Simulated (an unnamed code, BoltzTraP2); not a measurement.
# Band extrema and thermoelectric coefficients of CuI, part 2 of 3

Wanted: the gap, valleys, effective masses and constant-relaxation-time transport of CuI.

unnamed code; DFT LDA, scalar-relativistic, plane waves, PAW.

So far, gap on the ground-state mesh (eV): step 2 (a first look on a coarse mesh) 0.920; step 3 (relaxing cell and atoms, k-mesh 9×9×4, smearing width 0.02 eV) 1.27.

### Step 4. Relaxing the structure

This relaxation starts from the cell in which the run before ended, with a plane-wave basis chosen for that cell.

File input.yaml:

```yaml
crystal:
  lattice:
    - [4.1298541097, 0.0, 0.0]
    - [-2.0649270549, 3.576558573, 0.0]
    - [0.0, 0.0, 6.8140727224]
  atoms:
    - { symbol: Cu, position: [0.3333333333, 0.6666666667, 0.0064889789] }
    - { symbol: Cu, position: [0.6666666667, 0.3333333333, 0.5064889789] }
    - { symbol: I, position: [0.3333333333, 0.6666666667, 0.3785110211] }
    - { symbol: I, position: [0.6666666667, 0.3333333333, 0.8785110211] }
kpoints:
  mp_grid: { grid: [9, 9, 4] }
hamiltonian:
  xc: lda
scf:
  occupations: { method: gaussian, width: 0.02 }
output:
  forces: true
  stress: true
  eigenvalues: true
relax:
  adjacent_minimum: "off"
  f_tol: 0.005
  max_steps: 80
  cell: { stress_tol: 0.05 }
```

The run is started by

```bash
> dft run input.yaml --threads 2 --pin off --max-ram 5120MiB --backend cpu --events-out ev --progress --plain --runs-dir out
```

Numbers of over 12 decimals in the logs are rounded to 6 here.

What it wrote:

```text
[...]
Crystal: 4 atoms, lattice volume = 100.648 Å³
Basis set: ecut = 420 eV, 1967 PW (Γ)
Bands: 44, of which v1, the nominal top of the filled ones, is band 36 counted from 1 (35 counted from 0)
Symmetry: 12 space group operations
[...]
k-points: 36 of 324 (time reversal used)
[...]
cell:  # Å, volume = 100.6484 Å³
    - [4.129854, 2.886749882405512e-11, 0.0]
    - [-2.064927, 3.576559, 0.0]
    - [0.0, 0.0, 6.8140727224]
  atoms:
    - { symbol: Cu, position: [0.333333, 0.666667, 0.00648898] }
    - { symbol: Cu, position: [0.666667, 0.333333, 0.5064889789] }
    - { symbol: I, position: [0.333333, 0.666667, 0.378511] }
    - { symbol: I, position: [0.666667, 0.333333, 0.8785110211] }
[key lines of the parts left out:]
SCF converged after 6 iterations
Free energy (F): -27823.591799 eV
Fermi energy:    9.976319 eV
P = ⅓ Tr σ = 0.0036 GPa (0.036 kbar)
```

Wall time 12 s (2 threads of Intel Xeon Platinum 8488C (Sapphire Rapids), shared host); peak memory 0.49 GiB.

Little changed from the start: no atom moved by 0.005 Å and no cell edge by 0.1 %.

This step gave:

| Property | Result |
| --- | --- |
| pressure | 0.003577 GPa |

### Step 5. Tight relaxation

The runs that follow take small differences, which need a base closer to rest than an ordinary relaxation gives.

Changes to input.yaml since step 4:

```diff
@@ -3,3 +3,3 @@
     - [4.1298541097, 0.0, 0.0]
-    - [-2.0649270549, 3.576558573, 0.0]
+    - [-2.0649270549, 3.5765585729, 0.0]
     - [0.0, 0.0, 6.8140727224]
@@ -15,3 +15,3 @@
 scf:
-  occupations: { method: gaussian, width: 0.02 }
+  occupations: { method: fixed }
 output:
@@ -22,4 +22,4 @@
   adjacent_minimum: "off"
-  f_tol: 0.005
-  max_steps: 80
-  cell: { stress_tol: 0.05 }
+  f_tol: 0.001
+  max_steps: 60
+  cell: { stress_tol: 0.01 }
```

What it wrote:

```text
[...]
Crystal: 4 atoms, lattice volume = 100.648 Å³
Basis set: ecut = 420 eV, 1967 PW (Γ)
Bands: 44, of which v1, the nominal top of the filled ones, is band 36 counted from 1 (35 counted from 0)
Symmetry: 12 space group operations
[...]
k-points: 36 of 324 (time reversal used)
[...]
--- Relaxed structure (2 steps of the walk, 2 accepted, 1 SCFs on fresh bases) ---
[...]
cell:  # Å, volume = 100.6554 Å³
    - [4.130612, 2.8872795642945877e-11, 0]
    - [-2.065306, 3.577215, 0]
    - [0, 0, 6.812048]
  atoms:
    - { symbol: Cu, position: [0.333333, 0.666667, 0.00643929] }
    - { symbol: Cu, position: [0.666667, 0.333333, 0.506439] }
    - { symbol: I, position: [0.333333, 0.666667, 0.378561] }
    - { symbol: I, position: [0.666667, 0.333333, 0.878561] }
[key lines of the parts left out:]
SCF converged after 7 iterations
Free energy (F): -27823.591803 eV
Fermi energy:    9.341002 eV
P = ⅓ Tr σ = 0.0007 GPa (0.007 kbar)
```

Elapsed: 20 s, on 2 threads; peak memory 0.49 GiB.

Little changed from the start: no atom moved by 0.005 Å and no cell edge by 0.1 %.

This step gave:

| Item | Value |
| --- | --- |
| pressure | 6.97e-4 GPa |
| energy per atom | -6955.8980 eV |

### Step 6. Bands over the whole zone

A mesh of 18×18×10 points at fixed density shows where the extrema lie and feeds the interpolation.

File input.yaml:

```yaml
crystal:
  lattice:
    - [4.1306118831, 0.0, 0.0]
    - [-2.0653059416, 3.5772148239, 0.0]
    - [0.0, 0.0, 6.8120479413]
  atoms:
    - { symbol: Cu, position: [0.3333333333, 0.6666666667, 0.0064392873] }
    - { symbol: Cu, position: [0.6666666667, 0.3333333333, 0.5064392873] }
    - { symbol: I, position: [0.3333333333, 0.6666666667, 0.3785607127] }
    - { symbol: I, position: [0.6666666667, 0.3333333333, 0.8785607127] }
kpoints:
  mp_grid: { grid: [9, 9, 4] }
  band_path:
    path:
      - [[0.0, 0.0, 0.0], [0.5, 0.0, 0.0], [0.33333333, 0.33333333, 0.0], [0.0, 0.0, 0.0], [0.0, 0.0, 0.5], [0.5, 0.0, 0.5], [0.33333333, 0.33333333, 0.5], [0.0, 0.0, 0.5]]
      - [[0.5, 0.0, 0.5], [0.5, 0.0, 0.0]]
      - [[0.33333333, 0.33333333, 0.5], [0.33333333, 0.33333333, 0.0]]
    npoints: 8
hamiltonian:
  xc: lda
scf:
  occupations: { method: gaussian, width: 0.01 }
  n_extra_bands: 10
output:
  eigenvalues: true
  boltztrap: { nscf_kmesh: [18, 18, 10] }
checkpoint:
  read: start.run
  write: ck
  compress: false
  write_wavefunctions: false
  write_every: 100000
```

What it wrote:

```text
[...]
Crystal: 4 atoms, lattice volume = 100.655 Å³
Basis set: ecut = 420 eV, 1967 PW (Γ)
Bands: 46, of which v1, the nominal top of the filled ones, is band 36 counted from 1 (35 counted from 0)
Symmetry: 12 space group operations
[...]
k-points: 36 of 324 (time reversal used)
[...]
Stability of the state it starts from, as read at its close in the unpolarized treatment: not read negative (Ritz values of 1 − χ₀K, real part plus size of imaginary part, from 1.0 to 1.0, by its mixing steps under the symmetry group of the SCF that read it)
[...]
SCF iter   3: F=-27823.591803 eV  HF=-27823.591803 eV  |F-HF|=2.18e-11  |Δ(HF+E_count)|=  2.55e-11  Δρ=2.28e-7  dr2=2.59e-11  ethr=1.00e-12  ⟨swp⟩=1.0  Hψ=3456  notcnv=0
SCF 1 converged in 3 iterations: F = -27823.591803 eV  dr2 = 2.59e-11
[...]
NSCF: frozen V_eff on 75 k-points
[...]
SCF converged after 3 iterations
Free energy (F): -27823.591803 eV
[...]
Internal energy: -27823.591803 eV  (E = F + TS)
E sigma→0 (E₀):  -27823.591803 eV
Fermi energy:    9.975074 eV
[...]
--- Band table (eV; the first three rows and the last of 36) ---
  k-point 0: bands = [... 32 lower, 8.4542, 9.2374, 9.3410, 9.3410, 10.6091, 11.3619, 14.0958, 14.0958, ... 6 higher]
  k-point 1: bands = [... 32 lower, 8.5658, 8.5658, 9.1913, 9.1913, 11.4512, 11.4701, 14.0081, 14.2005, ... 6 higher]
  k-point 2: bands = [... 32 lower, 8.8600, 8.8600, 8.8600, 8.8600, 11.7289, 11.7289, 14.5456, 14.5456, ... 6 higher]
  k-point 35: bands = [... 32 lower, 7.3519, 7.3519, 7.9780, 7.9780, 12.5691, 12.5691, 14.2291, 14.2291, ... 6 higher]
```

The job ended after 34 s (2 threads; peak memory 0.75 GiB).

Electronic bands along the path, in eV, zero at the Fermi level of the run; v1 is the highest filled band, c1 the lowest empty one:

| point | v4 | v3 | v2 | v1 | c1 | c2 | c3 | c4 |
| --- | --- | --- | --- | --- | --- | --- | --- | --- |
| Γ | -1.52 | -0.74 | -0.63 | -0.63 | 0.63 | 1.39 | 4.12 | 4.12 |
| halfway | -2.10 | -1.96 | -1.25 | -1.07 | 2.16 | 2.20 | 3.86 | 4.39 |
| M | -2.67 | -2.58 | -1.93 | -1.51 | 1.87 | 2.33 | 3.29 | 4.70 |
| halfway | -2.65 | -2.52 | -2.10 | -1.82 | 2.66 | 2.98 | 3.31 | 4.98 |
| K | -2.63 | -2.31 | -2.31 | -2.22 | 2.29 | 4.09 | 4.09 | 5.97 |
| halfway | -2.38 | -2.11 | -1.36 | -1.35 | 2.62 | 3.12 | 3.57 | 3.74 |
| Γ | -1.52 | -0.74 | -0.63 | -0.63 | 0.63 | 1.39 | 4.12 | 4.12 |
| halfway | -1.41 | -1.41 | -0.78 | -0.78 | 1.48 | 1.50 | 4.03 | 4.22 |
| A | -1.11 | -1.11 | -1.11 | -1.11 | 1.75 | 1.75 | 4.57 | 4.57 |
| halfway | -2.05 | -2.05 | -1.64 | -1.64 | 2.37 | 2.37 | 3.87 | 3.87 |
| L | -2.11 | -2.11 | -2.09 | -2.09 | 1.75 | 1.75 | 3.21 | 3.21 |
| halfway | -2.42 | -2.42 | -2.01 | -2.01 | 2.31 | 2.31 | 3.85 | 3.85 |
| H | -2.62 | -2.62 | -2.00 | -2.00 | 2.59 | 2.59 | 4.25 | 4.25 |
| halfway | -2.12 | -2.12 | -1.87 | -1.87 | 2.85 | 2.85 | 3.87 | 3.87 |
| A | -1.11 | -1.11 | -1.11 | -1.11 | 1.75 | 1.75 | 4.57 | 4.57 |
| jump to L | -2.11 | -2.11 | -2.09 | -2.09 | 1.75 | 1.75 | 3.21 | 3.21 |
| halfway | -2.53 | -2.43 | -1.88 | -1.69 | 1.69 | 1.96 | 3.73 | 3.98 |
| M | -2.67 | -2.58 | -1.93 | -1.51 | 1.87 | 2.33 | 3.29 | 4.70 |
| jump to H | -2.62 | -2.62 | -2.00 | -2.00 | 2.59 | 2.59 | 4.25 | 4.25 |
| halfway | -2.69 | -2.37 | -2.17 | -2.17 | 2.85 | 3.30 | 3.30 | 5.49 |
| K | -2.63 | -2.31 | -2.31 | -2.22 | 2.29 | 4.09 | 4.09 | 5.97 |

On this path the gap is direct, 1.27 eV, with the valence top at Γ and the conduction bottom at Γ.

### Step 7. Search between mesh points

An extremum need not lie on a mesh point. Small steps around each candidate give slope and curvature, and a Newton step moves towards the true extremum.

input.yaml, the sections that differ from step 6:

```yaml
kpoints:
  mp_grid: { grid: [9, 9, 4] }
output:
  eigenvalues: true
  eigenstates:
    kpoints:
      - [0.0, -0.5, 0.4]
      - [0.030318429, -0.515159215, 0.4]
      - [0.0, -0.47374347, 0.4]
      - [0.0, -0.5, 0.45]
      - [0.021438367, -0.492153013, 0.4]
      - [0.021438367, -0.529285354, 0.4]
      - [0.021438367, -0.510719183, 0.435355339]
      - [0.021438367, -0.510719183, 0.364644661]
      - [0.0, -0.48143383, 0.435355339]
      - [0.0, -0.48143383, 0.364644661]
      - [-0.030318429, -0.484840785, 0.4]
      - [0.0, -0.52625653, 0.4]
      - [0.0, -0.5, 0.35]
      - [-0.021438367, -0.507846987, 0.4]
      - [-0.021438367, -0.470714646, 0.4]
      - [-0.021438367, -0.489280817, 0.364644661]
      - [-0.021438367, -0.489280817, 0.435355339]
      - [0.0, -0.51856617, 0.364644661]
      - [0.0, -0.51856617, 0.435355339]
# crystal, hamiltonian, scf, checkpoint: as in step 6
```

What it wrote:

```text
[...]
Crystal: 4 atoms, lattice volume = 100.655 Å³
Basis set: ecut = 420 eV, 1967 PW (Γ)
Bands: 46, of which v1, the nominal top of the filled ones, is band 36 counted from 1 (35 counted from 0)
Symmetry: 12 space group operations
[...]
k-points: 36 of 324 (time reversal used)
[...]
SCF iter   3: F=-27823.591803 eV  HF=-27823.591803 eV  |F-HF|=2.18e-11  |Δ(HF+E_count)|=  2.55e-11  Δρ=2.28e-7  dr2=2.59e-11  ethr=1.00e-12  ⟨swp⟩=1.0  Hψ=3456  notcnv=0
SCF 1 converged in 3 iterations: F = -27823.591803 eV  dr2 = 2.59e-11
[...]
SCF converged after 3 iterations
Free energy (F): -27823.591803 eV
[...]
Internal energy: -27823.591803 eV  (E = F + TS)
E sigma→0 (E₀):  -27823.591803 eV
Fermi energy:    9.975074 eV
[...]
--- Band table (eV; the first three rows and the last of 36) ---
  k-point 0: bands = [... 32 lower, 8.4542, 9.2374, 9.3410, 9.3410, 10.6091, 11.3619, 14.0958, 14.0958, ... 6 higher]
  k-point 1: bands = [... 32 lower, 8.5658, 8.5658, 9.1913, 9.1913, 11.4512, 11.4701, 14.0081, 14.2005, ... 6 higher]
  k-point 2: bands = [... 32 lower, 8.8600, 8.8600, 8.8600, 8.8600, 11.7289, 11.7289, 14.5456, 14.5456, ... 6 higher]
  k-point 35: bands = [... 32 lower, 7.3519, 7.3519, 7.9780, 7.9780, 12.5691, 12.5691, 14.2291, 14.2291, ... 6 higher]
```

The job ended after 6.6 s (2 threads; peak memory 0.47 GiB).

### Step 8. Locating the extrema

input.yaml, the sections that differ from step 7:

```yaml
output:
  eigenvalues: true
  eigenstates:
    kpoints:
      - [0.0, -0.5, 0.355757759]
      - [0.010106143, -0.505053072, 0.355757759]
      - [0.0, -0.491247823, 0.355757759]
      - [0.0, -0.5, 0.372424426]
      - [0.007146122, -0.497384338, 0.355757759]
      - [0.007146122, -0.509761785, 0.355757759]
      - [0.007146122, -0.503573061, 0.367542872]
      - [0.007146122, -0.503573061, 0.343972646]
      - [0.0, -0.493811277, 0.367542872]
      - [0.0, -0.493811277, 0.343972646]
      - [-0.010106143, -0.494946928, 0.355757759]
      - [0.0, -0.508752177, 0.355757759]
      - [0.0, -0.5, 0.339091092]
      - [-0.007146122, -0.502615662, 0.355757759]
      - [-0.007146122, -0.490238215, 0.355757759]
      - [-0.007146122, -0.496426939, 0.343972646]
      - [-0.007146122, -0.496426939, 0.367542872]
      - [0.0, -0.506188723, 0.343972646]
      - [0.0, -0.506188723, 0.367542872]
# crystal, kpoints, hamiltonian, scf, checkpoint: as in step 7
```

What it wrote:

```text
[...]
Crystal: 4 atoms, lattice volume = 100.655 Å³
Basis set: ecut = 420 eV, 1967 PW (Γ)
Bands: 46, of which v1, the nominal top of the filled ones, is band 36 counted from 1 (35 counted from 0)
Symmetry: 12 space group operations
[...]
k-points: 36 of 324 (time reversal used)
[...]
--- Band table (eV; the first three rows and the last of 36) ---
  k-point 0: bands = [... 32 lower, 8.4542, 9.2374, 9.3410, 9.3410, 10.6091, 11.3619, 14.0958, 14.0958, ... 6 higher]
  k-point 1: bands = [... 32 lower, 8.5658, 8.5658, 9.1913, 9.1913, 11.4512, 11.4701, 14.0081, 14.2005, ... 6 higher]
  k-point 2: bands = [... 32 lower, 8.8600, 8.8600, 8.8600, 8.8600, 11.7289, 11.7289, 14.5456, 14.5456, ... 6 higher]
  k-point 35: bands = [... 32 lower, 7.3519, 7.3519, 7.9780, 7.9780, 12.5691, 12.5691, 14.2291, 14.2291, ... 6 higher]
[key lines of the parts left out:]
SCF converged after 3 iterations
Free energy (F): -27823.591803 eV
Fermi energy:    9.975074 eV
```

Wall time 6.7 s (2 threads); peak memory 0.47 GiB; 13 s of CPU time.

### Step 9. Effective masses

The curvature is taken from levels at small steps around each extremum, in 13 directions and at two step lengths.

input.yaml, the sections that differ from step 8:

```yaml
output:
  eigenvalues: true
  eigenstates:
    kpoints:
      - [0.0, 0.0, 0.0]
      - [0.005259258, -0.002629629, 0.0]
      - [0.0, 0.004554651, 0.0]
      - [0.0, 0.0, 0.008673369]
      - [0.003718857, 0.001361196, 0.0]
      - [0.003718857, -0.005080054, 0.0]
      - [0.003718857, -0.001859429, 0.006132998]
      - [0.003718857, -0.001859429, -0.006132998]
      [... 151 more points cut here ...]
# crystal, kpoints, hamiltonian, scf, checkpoint: as in step 8
```

What it wrote:

```text
[...]
Crystal: 4 atoms, lattice volume = 100.655 Å³
Basis set: ecut = 420 eV, 1967 PW (Γ)
Bands: 46, of which v1, the nominal top of the filled ones, is band 36 counted from 1 (35 counted from 0)
Symmetry: 12 space group operations
[...]
k-points: 36 of 324 (time reversal used)
[...]
SCF iter   3: F=-27823.591803 eV  HF=-27823.591803 eV  |F-HF|=2.18e-11  |Δ(HF+E_count)|=  2.55e-11  Δρ=2.28e-7  dr2=2.59e-11  ethr=1.00e-12  ⟨swp⟩=1.0  Hψ=3456  notcnv=0
SCF 1 converged in 3 iterations: F = -27823.591803 eV  dr2 = 2.59e-11
[...]
SCF converged after 3 iterations
Free energy (F): -27823.591803 eV
[...]
Internal energy: -27823.591803 eV  (E = F + TS)
E sigma→0 (E₀):  -27823.591803 eV
Fermi energy:    9.975074 eV
[...]
--- Band table (eV; the first three rows and the last of 36) ---
  k-point 0: bands = [... 32 lower, 8.4542, 9.2374, 9.3410, 9.3410, 10.6091, 11.3619, 14.0958, 14.0958, ... 6 higher]
  k-point 1: bands = [... 32 lower, 8.5658, 8.5658, 9.1913, 9.1913, 11.4512, 11.4701, 14.0081, 14.2005, ... 6 higher]
  k-point 2: bands = [... 32 lower, 8.8600, 8.8600, 8.8600, 8.8600, 11.7289, 11.7289, 14.5456, 14.5456, ... 6 higher]
  k-point 35: bands = [... 32 lower, 7.3519, 7.3519, 7.9780, 7.9780, 12.5691, 12.5691, 14.2291, 14.2291, ... 6 higher]
```

Run time: 20 s. Hardware: 2 threads; peak memory 0.66 GiB; 40 s of CPU time.

Numbers from this step:

```
gap                             : 1.268 eV
least direct gap at the extrema : 1.268 eV
```

Principal masses from central differences at 0.008 and 0.03 1/Å; none where several bands meet, where no mass tensor could be fitted or where the gap at the point is too small for a parabola. Band extrema:

| band | point | k1 | k2 | k3 | valleys in the zone | degeneracy | E - E_VBM (eV) | direct gap there (eV) | m1 (m_e) | m2 (m_e) | m3 (m_e) | DOS mass of one valley (m_e) | conductivity mass (m_e) | non-parabolicity (1/eV) |
| --- | --- | --- | --- | --- | --- | --- | --- | --- | --- | --- | --- | --- | --- | --- |
| conduction | Γ | 0 | 0 | 0 | 1 | 1 | 1.268 | 1.268 | 0.128 | 0.147 | 0.147 | 0.14 | 0.14 | - |
| conduction | (0,-0.5,0.36) | 0 | -0.5 | 0.358 | 6 | 1 | 2.204 | 3.426 | 0.286 | 0.305 | 2.72 | 0.619 | 0.42 | - |
| valence | Γ | 0 | 0 | 0 | 1 | 2 | 0 | 1.268 | - | - | - | - | - | - |

Cartesian directions of the cell. Directional masses, by row:

| band | point | branch from the edge | offset from the edge (eV) | m along 100 (m_e) | m along 010 (m_e) | m along 001 (m_e) | m along 110 (m_e) | m along 101 (m_e) | m along 011 (m_e) | m along 111 (m_e) |
| --- | --- | --- | --- | --- | --- | --- | --- | --- | --- | --- |
| conduction | Γ | 1 | 0 | 0.147 | 0.147 | 0.128 | 0.147 | 0.137 | 0.137 | 0.14 |
| conduction | (0,-0.5,0.36) | 1 | 0 | 0.286 | 2.71 | 0.305 | 0.518 | 0.295 | 0.549 | 0.42 |
| valence | Γ | 1 | 0 | 1.37 | 1.38 | 1.25 | 1.38 | 1.31 | 1.31 | 1.33 |
| valence | Γ | 2 | 0 | 0.171 | 0.171 | 1.25 | 0.171 | 0.302 | 0.302 | 0.241 |
| valence | Γ | 3 | 0.1036 | 1.28 | 1.28 | 0.146 | 1.28 | 0.261 | 0.261 | 0.356 |

The refined gap is 1.268 eV, within a few meV of the value on the ground-state mesh. Spin–orbit coupling is left out, and with these heavy atoms it can move the edges and change the masses.

[end of part 2 of 3]

[Launcher and loader lines and one remark on files are left out of these logs.]

[Logs are printed without paths, hosts, clocks, repeated set-up lines and the standing remarks that a program may print on its own settings, such as how far it seeks lower states.]

[Hosts, paths, dates, database ids (printed as entryN), source tags and the programs' standing remarks are cut or masked in the printed files.]
